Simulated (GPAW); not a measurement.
# BP: accuracy against cost in an optics calculation

Aim: the k-mesh of the sum at mesh points that the static response and the spectrum of BP need.

Program: GPAW 26.7.0. Level of theory: DFT, PBE, plane-wave PAW (GPAW data sets), scalar-relativistic, RPA, optical limit. Results are calculated unless marked as measured.

This is a report of a sequence of runs, with most program output left out.

**1. The structure**

Symmetry: F-43m, No. 216, cubic system. Conventional cell: a = 4.538 Å, b = 4.538 Å, c = 4.538 Å, α = 90.00°, β = 90.00°, γ = 90.00°. Nearest to P lie 4 B at 1.97 Å. Nearest to B lie 4 P at 1.97 Å. Farther neighbours are not listed.

**2. Ground state**

The self-consistent density comes first; it also tells whether there is a gap, which decides the occupations and the need for a Drude term.

The input, gs.py:

```python
from ase import Atoms
from ase.dft.bandgap import bandgap
from gpaw import GPAW, PW, FermiDirac

atoms = Atoms(['P', 'B'],
              cell=[[0.000000000000, 2.269000000000, 2.269000000000],
                    [2.269000000000, 0.000000000000, 2.269000000000],
                    [2.269000000000, 2.269000000000, 0.000000000000]],
              scaled_positions=[[0.750000000000, 0.750000000000, 0.750000000000],
                                [0.000000000000, 0.000000000000, 0.000000000000]],
              pbc=[True, True, True])
atoms.calc = GPAW(mode=PW(550), xc='PBE', kpts={'size': (9, 9, 9), 'gamma': True},
                  occupations=FermiDirac(0.05), maxiter=150, txt='gs.txt')
print('energy (eV)', atoms.get_potential_energy())
print('Fermi level (eV)', atoms.calc.get_fermi_level())
print('valence electrons', atoms.calc.get_number_of_electrons())
print('gap (eV)', bandgap(atoms.calc, output=None)[0])
print('direct gap (eV)', bandgap(atoms.calc, direct=True, output=None)[0])
atoms.calc.write('gs.gpw')
```

Started as:

```
OMP_NUM_THREADS=1 python gs.py
```

Elapsed: 5.5 s, on 1 thread of Arm Neoverse V1, shared host; peak memory 0.13 GiB.

There is a gap, 1.26 eV on this mesh (points off the mesh can give less), so no carriers' term is needed.

**3. Bands for the response**

The response needs many more empty bands than the density does.

The input, nscf.py:

```python
from ase.dft.bandgap import bandgap
from gpaw import GPAW, FermiDirac

calc = GPAW('gs.gpw').fixed_density(kpts={'size': (15, 15, 15), 'gamma': True}, nbands=26, convergence={'bands': 20},
                                    occupations=FermiDirac(0.001), txt='nscf.txt')
print('gap (eV)', bandgap(calc, output=None)[0])
print('direct gap (eV)', bandgap(calc, direct=True, output=None)[0])
print('top band over the Fermi level (eV)', min(calc.get_eigenvalues(kpt=k)[19] for k in range(len(calc.get_ibz_k_points()))) - calc.get_fermi_level())
calc.write('full.gpw', mode='all')
```

Started as:

```
OMP_NUM_THREADS=1 python nscf.py
```

Wall time 35 s (1 thread); peak memory 0.18 GiB.

**4. Dielectric function, RPA**

Local fields let the induced charge screen the field inside the cell, which as a rule lowers ε, most along directions where the density is uneven.

The input, df.py:

```python
from gpaw.response.df import DielectricFunction

df = DielectricFunction('full.gpw', frequencies={'type': 'nonlinear', 'domega0': 0.03, 'omega2': 8},
                        ecut=70,
                        eta=0.12,
                        nbands=20,
                        txt='df.txt')
for direction in ['x']:
    df.get_dielectric_function(xc='RPA', direction=direction, filename=f'df_{direction}.csv')
```

Started as:

```
OMP_NUM_THREADS=1 python df.py
```

It took 5.3 s on 1 thread; peak memory 0.21 GiB.

The Im ε, E ∥ x has structure finer than the step of the table below, so its rows give means over 0.5 eV, whole bins alone (the curve runs from 0 to 14.0 eV). Peaks (eV: height): 5.82: 30.4, 6.44: 30.0.

Values under the direct gap are tails of Lorentzian lines. Table of Im ε, E ∥ x by photon energy; means over each step:

```csv
photon energy (eV),"Im ε, E ∥ x"
0.5,0.0273
1.0,0.0579
1.5,0.0960
2.0,0.150
2.5,0.242
3.0,0.481
3.5,2.17
4.0,4.23
4.5,6.86
5.0,10.3
5.5,20.3
6.0,23.7
6.5,23.3
7.0,11.8
7.5,7.26
8.0,7.29
8.5,7.65
9.0,5.23
9.5,3.26
10.0,2.67
10.5,2.98
11.0,2.84
11.5,2.25
12.0,1.51
12.5,1.56
13.0,1.47
13.5,1.32
```

**5. K-mesh of the sum at mesh points**

A plain sum over mesh points converges slowly, because sharp features of the joint density of states are sampled at few places.

df.py is that of step 4.

Each run of this series follows a band step on its own mesh, and only the first axis is run.

```csv
k-mesh of the sum at mesh points,"electronic dielectric constant ε∞, mean over x, y and z (by symmetry where fewer were run)",against the last (%),curve against the last (%),time,memory (GiB)
6×6×6,9.951,+12.92,56.1,8.2 s,0.2
8×8×8,9.116,+3.43,40.2,12 s,0.2
9×9×9,8.969,+1.77,34.2,15 s,0.2
11×11×11,8.854,+0.46,23.1,22 s,0.21
13×13×13,8.823,+0.11,20.4,30 s,0.21
15×15×15,8.816,+0.03,17.8,41 s,0.21
18×18×18,8.813,+0.00,11.7,67 s,0.22
21×21×21,8.813,+0.00,0.0,98 s,0.23
```

The curve's departure is the area between Im ε of a run and of the last, over the area under the last, as far as both reach. Times are for 1 thread of Arm Neoverse V1, shared host, the bands' step included.

The Im ε has structure finer than the step of the table below, so its rows give means over 0.5 eV, whole bins alone (the curve runs from 0 to 14.0 eV). Peaks (eV: height): 6×6×6 5.87: 51.9; 13×13×13 5.77: 31.1, 6.66: 25.9; 21×21×21 6.07: 32.4.

The runs together. The Im ε by photon energy; means over each step:

```csv
photon energy (eV),6×6×6,13×13×13,21×21×21
0.5,0.0353,0.0274,0.0273
1.0,0.0753,0.0580,0.0578
1.5,0.127,0.0964,0.0959
2.0,0.205,0.151,0.150
2.5,0.360,0.243,0.241
3.0,1.09,0.491,0.477
3.5,3.82,1.97,2.06
4.0,5.08,4.72,4.55
4.5,8.19,7.01,6.69
5.0,14.6,9.90,10.1
5.5,39.4,21.6,19.4
6.0,30.6,22.2,29.7
6.5,11.0,21.5,15.7
7.0,5.29,14.9,13.5
7.5,3.99,8.40,9.49
8.0,3.39,5.47,6.88
8.5,4.48,5.28,6.27
9.0,6.84,6.23,5.24
9.5,6.89,4.85,3.69
10.0,7.33,3.21,3.07
10.5,3.93,1.98,2.90
11.0,1.05,2.14,2.55
11.5,2.50,2.23,2.00
12.0,1.67,2.27,1.79
12.5,1.22,1.61,1.74
13.0,0.973,1.28,1.40
13.5,0.877,1.15,1.08
```

From 11×11×11 on, the result stays within 1 % of the last run, at 22 % of its time. The curve still moves by 12 % between the last two runs.

**6. Outcome**

| Property | Result |
| --- | --- |
| k-mesh of the sum at mesh points | 11×11×11 (8.854, 22 s) |

In words: Settings that hold the static response within 1 %: k-mesh of the sum at mesh points: 11×11×11. The cheapest run is off by 12.9 %. The other settings weren't varied here. Convergence concerns the numerics only. Excitons and phonon-assisted transitions are missing; PBE gaps are as a rule too small, which pulls the onset down and ε∞ up. The sum runs over mesh points, so small or evenly spaced maxima can still be ripples of the mesh.

[Machine, clock and banner lines and Python warnings are left out of the logs.]

[Logs are printed without paths, hosts, clocks, repeated set-up lines and the standing remarks that a program may print on its own settings, such as how far it seeks lower states.]

[Hosts, paths, dates, database ids (printed as entryN), source tags and the programs' standing remarks are cut or masked in the printed files.]
